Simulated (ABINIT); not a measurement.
# Quasiparticle gap of Li3OBr (Pm-3m) in ABINIT

Aim: the G0W0 gap of Li3OBr (Pm-3m) on LDA, step by step.

Calculated with ABINIT 10.8.3; LDA and many-body steps on it, plane waves.

## Step 1: Set-up

The structure is cubic, space group Pm-3m (No. 221). Conventional cell: a = 3.949 Å, b = 3.949 Å, c = 3.949 Å, α = 90.00°, β = 90.00°, γ = 90.00°. Nearest to Li lie 2 O at 1.97 Å and 4 Br at 2.79 Å and 8 Li at 2.79 Å. Nearest to Br lie 12 Li at 2.79 Å. O has 6 Li at 1.97 Å nearest. Farther neighbours and most contacts between anions are not listed.

The cell and positions are those that the Materials Project relaxed with its own functionals (PBE, PBE+U or r2SCAN), kept fixed.

## Step 2: Ground state

This step: ABINIT 10.8.3; DFT, LDA, plane waves, norm-conserving pseudopotentials.

The ground-state density comes first.

run.abi reads:

```
acell 3*1.0 Angstrom
rprim 
  3.948643000000 0.000000000000 0.000000000000
  0.000000000000 3.948643000000 0.000000000000
  0.000000000000 0.000000000000 3.948643000000
ntypat 3
znucl 3 35 8
natom 5
typat 1 1 1 2 3
xred 
  0.500000000000 0.000000000000 0.000000000000
  0.000000000000 0.000000000000 0.500000000000
  0.000000000000 0.500000000000 0.000000000000
  0.500000000000 0.500000000000 0.500000000000
  0.000000000000 0.000000000000 0.000000000000
pp_dirpath "pseudos"
pseudos "Li.upf, Br.upf, O.upf"
ecut 36
ngkpt 6 6 6
nshiftk 1
shiftk 0 0 0
kptopt 1
chksymbreak 0
nband 17
occopt 1
tolvrs 1e-10
nstep 60
prtwf 0
optforces 0
optstress 0
indata_prefix "in"
outdata_prefix "out"
tmpdata_prefix "tmp"
```

Command:

```
$ OMP_NUM_THREADS=1 mpirun -n 4 abinit run.abi > log
```

Numbers of over 12 decimals in the logs are rounded to 6 here.

The log of the run:

```text
.Version 10.8.3 of ABINIT. v10.8.2 released Aug 2026.

 Symmetries : space group Pm -3 m (#221); Bravais cP (primitive cubic)
================================================================================
 Values of the parameters that define the memory need of the present run
     intxc =       0    ionmov =       0      iscf =       7    lmnmax =       6
     lnmax =       6     mgfft =      45  mpssoang =       3    mqgrid =    3001
     natom =       5  nloc_mem =       1    nspden =       1   nspinor =       1
    nsppol =       1      nsym =      48    n1xccc =    2501    ntypat =       3
    occopt =       1   xclevel =       1
-    mband =          17        mffmem =           1         mkmem =           5
       mpw =        4314          nfft =       91125          nkpt =          20
================================================================================
  Rough estimation (10% accuracy) of disk space for files :
================================================================================

--------------------------------------------------------------------------------
------------- Echo of variables that govern the present computation ------------
--------------------------------------------------------------------------------
 -outvars: echo values of preprocessed input variables --------
            acell      1.8897261259E+00  1.8897261259E+00  1.8897261259E+00 Bohr

      chksymbreak           0
             ecut      3.60000000E+01 Hartree
-          fftalg         312

              ixc       -1012
              kpt      0.00000000E+00  0.00000000E+00  0.00000000E+00
                       1.66666667E-01  0.00000000E+00  0.00000000E+00
                       3.33333333E-01  0.00000000E+00  0.00000000E+00
                       5.00000000E-01  0.00000000E+00  0.00000000E+00
                       1.66666667E-01  1.66666667E-01  0.00000000E+00
                       3.33333333E-01  1.66666667E-01  0.00000000E+00
                       5.00000000E-01  1.66666667E-01  0.00000000E+00
                       3.33333333E-01  3.33333333E-01  0.00000000E+00
                       5.00000000E-01  3.33333333E-01  0.00000000E+00
   [... 9 further rows ...]
                       5.00000000E-01  5.00000000E-01  3.33333333E-01
                       5.00000000E-01  5.00000000E-01  5.00000000E-01
         kptrlatt        6    0    0      0    6    0      0    0    6
          kptrlen      4.47711230E+01
P           mkmem           5
            natom           5
            nband          17
            ngfft          45      45      45
             nkpt          20
            nstep          60
             nsym          48
           ntypat           3
              occ      2.000000  2.000000  2.000000  2.000000  2.000000  2.000000
                       2.000000  2.000000  2.000000  2.000000  2.000000  0.000000
                       0.000000  0.000000  0.000000  0.000000  0.000000
        optforces           0
        optstress           0
            prtwf           0
            rprim      3.9486430000E+00  0.0000000000E+00  0.0000000000E+00
[...]
spgroup         221

           tolvrs      1.00000000E-10

             xred      5.0000000000E-01  0.0000000000E+00  0.0000000000E+00
[...]
znucl        3.00000   35.00000    8.00000

================================================================================

 chkinp: Checking input parameters for consistency.

================================================================================
== DATASET  1 ==================================================================
-   mpi_nproc: 4, omp_nthreads: 1 (-1 if OMP is not activated)

--- !DatasetInfo
iteration_state: {dtset: 1, }
dimensions: {natom: 5, nkpt: 20, mband: 17, nsppol: 1, nspinor: 1, nspden: 1, mpw: 4314, }
cutoff_energies: {ecut:  36.0, pawecutdg:  -1.0, }
electrons: {nelect:   2.20000000E+01, charge:   0.00000000E+00, occopt:   1.00000000E+00, tsmear:   1.00000000E-02, }

 Real(R)+Recip(G) space primitive vectors, cartesian coordinates (Bohr,Bohr^-1):
 R(1)=  7.4618538  0.0000000  0.0000000  G(1)=  0.1340150  0.0000000  0.0000000
 R(2)=  0.0000000  7.4618538  0.0000000  G(2)=  0.0000000  0.1340150  0.0000000
 R(3)=  0.0000000  0.0000000  7.4618538  G(3)=  0.0000000  0.0000000  0.1340150
 Unit cell volume ucvol=  4.1547052E+02 bohr^3
 Angles (23,13,12)=  9.00000000E+01  9.00000000E+01  9.00000000E+01 degrees

 getcut: wavevector=  0.0000  0.0000  0.0000  ngfft=  45  45  45
         ecut(hartree)=     36.000   => boxcut(ratio)=   2.18318

--- Pseudopotential description ------------------------------------------------
- Li Generated using ONCVPSP code by D. R. Hamann
-  3.00000   3.00000  180309                  znucl, zion, pspdat
12 -1012 1 -1 1944                            pspcod,pspxc,lmax,lloc,mmax
     nproj     2     2     0
  pspatm : epsatm=    2.61415252
         --- l  ekb(1:nproj) -->
[...]
pspatm: atomic psp has been read  and splines computed

- Br Generated using ONCVPSP code by D. R. Hamann
- 35.00000   7.00000  180309                  znucl, zion, pspdat
12 -1012 2 -1 1084                            pspcod,pspxc,lmax,lloc,mmax
     nproj     2     2     2
  pspatm : epsatm=   10.24179696
         --- l  ekb(1:nproj) -->
[...]
pspatm: atomic psp has been read  and splines computed

- O Generated using ONCVPSP code by D. R. Hamann
-  8.00000   6.00000  201201                  znucl, zion, pspdat
12 -1012 2 -1 926                             pspcod,pspxc,lmax,lloc,mmax
     nproj     2     2     1
  pspatm : epsatm=    6.27558587
         --- l  ekb(1:nproj) -->
[...]
2   -1.033686
 pspatm: atomic psp has been read  and splines computed

   5.35916489E+02                                ecore*ucvol(ha*bohr**3)
--------------------------------------------------------------------------------

_setup2: Arith. and geom. avg. npw (full set) are    4287.375    4287.348

================================================================================

--- !BeginCycle
iteration_state: {dtset: 1, }
solver: {iscf: 7, nstep: 60, nline: 4, wfoptalg: 0, }
tolerances: {tolvrs: 1.00E-10, }

     iter   Etot(hartree)      deltaE(h)  residm     vres2
 ETOT  1  -53.557090427252    -5.356E+01 4.860E-02 1.993E+03
 ETOT  2  -53.314394639113     2.427E-01 6.711E-02 2.213E+03
 ETOT  3  -53.844843766649    -5.304E-01 1.274E-02 2.325E+02
 ETOT  4  -53.884301625635    -3.946E-02 7.927E-03 6.787E+00
 ETOT  5  -53.885492227501    -1.191E-03 7.114E-04 2.228E+00
 ETOT  6  -53.885915415871    -4.232E-04 3.572E-04 1.183E-01
 ETOT  7  -53.885934596439    -1.918E-05 2.416E-03 3.550E-03
 ETOT  8  -53.885935078308    -4.819E-07 4.698E-04 1.374E-05
 ETOT  9  -53.885935079221    -9.130E-10 1.700E-03 6.884E-08
 ETOT 10  -53.885935079229    -7.937E-12 1.205E-04 7.842E-11

 At SCF step   10       vres2   =  7.84E-11 < tolvrs=  1.00E-10 =>converged.

--- !ResultsGS
iteration_state: {dtset: 1, }
comment   : Summary of ground state results
lattice_vectors:
- [  7.4618538,   0.0000000,   0.0000000, ]
- [  0.0000000,   7.4618538,   0.0000000, ]
- [  0.0000000,   0.0000000,   7.4618538, ]
lattice_lengths: [   7.46185,    7.46185,    7.46185, ]
lattice_angles: [ 90.000,  90.000,  90.000, ] # degrees, (23, 13, 12)
lattice_volume:   4.1547052E+02
convergence: {deltae: -7.937E-12, res2:  7.842E-11, residm:  1.205E-04, diffor:  0.000E+00, }
etotal    :  -5.38859351E+01
entropy   :   0.00000000E+00
fermie    :   6.90579911E-02
cartesian_stress_tensor: null
pressure_GPa: null
xred      :
- [  5.0000E-01,   0.0000E+00,   0.0000E+00, Li]
- [  0.0000E+00,   0.0000E+00,   5.0000E-01, Li]
- [  0.0000E+00,   5.0000E-01,   0.0000E+00, Li]
- [  5.0000E-01,   5.0000E-01,   5.0000E-01, Br]
- [  0.0000E+00,   0.0000E+00,   0.0000E+00,  O]
cartesian_forces: null
force_length_stats: {min: null, max: null, mean: null, }

 Integrated electronic density in atomic spheres:
 ------------------------------------------------
 Atom  Sphere_radius  Integrated_density
[...]
================================================================================

 ----iterations are completed or convergence reached----

 Mean square residual over all n,k,spin=   96.331E-08; max=  12.049E-05
 reduced coordinates (array xred) for    5 atoms
       0.500000000000      0.000000000000      0.000000000000
       0.000000000000      0.000000000000      0.500000000000
       0.000000000000      0.500000000000      0.000000000000
       0.500000000000      0.500000000000      0.500000000000
       0.000000000000      0.000000000000      0.000000000000
 rms dE/dt=  0.0000E+00; max dE/dt=  0.0000E+00; dE/dt below (all hartree)
    1       0.000000000000      0.000000000000      0.000000000000
    2       0.000000000000      0.000000000000      0.000000000000
    3       0.000000000000      0.000000000000      0.000000000000
    4       0.000000000000      0.000000000000      0.000000000000
    5       0.000000000000      0.000000000000      0.000000000000

 cartesian coordinates (angstrom) at end:
    1      1.974322     0.000000     0.000000
    2      0.000000     0.000000     1.974322
    3      0.000000     1.974322     0.000000
    4      1.974322     1.974322     1.974322
    5      0.000000     0.000000     0.000000
 length scales=  1.889726125908  1.889726125908  1.889726125908 bohr
              =  1.000000000000  1.000000000000  1.000000000000 angstroms
 prteigrs : about to open file out_EIG
 Fermi (or HOMO) energy (hartree) =   0.06906   Average Vxc (hartree)=  -0.35888
 Eigenvalues (hartree) for nkpt=  20  k points:
 kpt#   1, nband= 17, wtk=  0.00463, kpt=  0.0000  0.0000  0.0000 (reduced coord)
  -1.49886   -1.49642   -1.49642   -0.48496   -0.44944   -0.03981   -0.03981   -0.03981
   0.05381    0.05381    0.05381    0.23300    0.29443    0.29443    0.48905    0.48933
   0.48956
 prteigrs : prtvol=0 or 1, do not print more k-points.

--- !EnergyTerms
iteration_state     : {dtset: 1, }
comment             : Components of total free energy in Hartree
kinetic             :  3.09836151574248E+01
hartree             :  1.13381706022819E+01
xc                  : -1.42078290322110E+01
Ewald energy        : -3.35274929389317E+01
psp_core            :  1.28990256255483E+00
local_psp           : -3.59312771478406E+01
non_local_psp       : -1.38310242825076E+01
total_energy        : -5.38859350792294E+01
total_energy_eV     : -1.46631099266677E+03
band_energy         : -1.08712711815003E+01

== END DATASET(S) ==============================================================
================================================================================

 -outvars: echo values of variables after computation  --------
           etotal     -5.3885935079E+01
            nband          17
             nkpt          20
          spgroup         221
 [... the other variables as echoed above ...]

 Calculation completed.
```

Run time: 13 s. Hardware: 4 MPI ranks of Intel Xeon Platinum 8488C (Sapphire Rapids), shared host; peak memory 0.37 GiB.

This step gave:

| Quantity | Value |
| --- | --- |
| total energy | -1466.3110 eV |
| gap | 4.253 eV |
| k of the valence top | 0.5, 0.5, 0 |
| k of the conduction bottom | 0.5, 0.5, 0 |
| least direct gap | 4.253 eV |

The gap is direct, at (0.500, 0.500, 0.000).

(Continued in part 2 of 3.)

[Paths, hosts, dates, memory and timing lines, banners, echoed tables and standing remarks are left out of the program output.]

[Logs are printed without paths, hosts, clocks, repeated set-up lines and the standing remarks that a program may print on its own settings, such as how far it seeks lower states.]

[Runs of the session that timed out or met a known fault of the program may be left out.]

[Hosts, paths, dates, database ids (printed as entryN), source tags and the programs' standing remarks are cut or masked in the printed files.]

[G0W0 gaps are taken among the corrected bands and points alone; a level outside them can change the order at an edge.]

[Where the unnamed code stands beside ABINIT at settings called matched, ABINIT's density can come from a denser mesh and the files from another edition; pairs whose starting gaps differed by over 0.03 eV were left out, so agreement reads better than it is.]
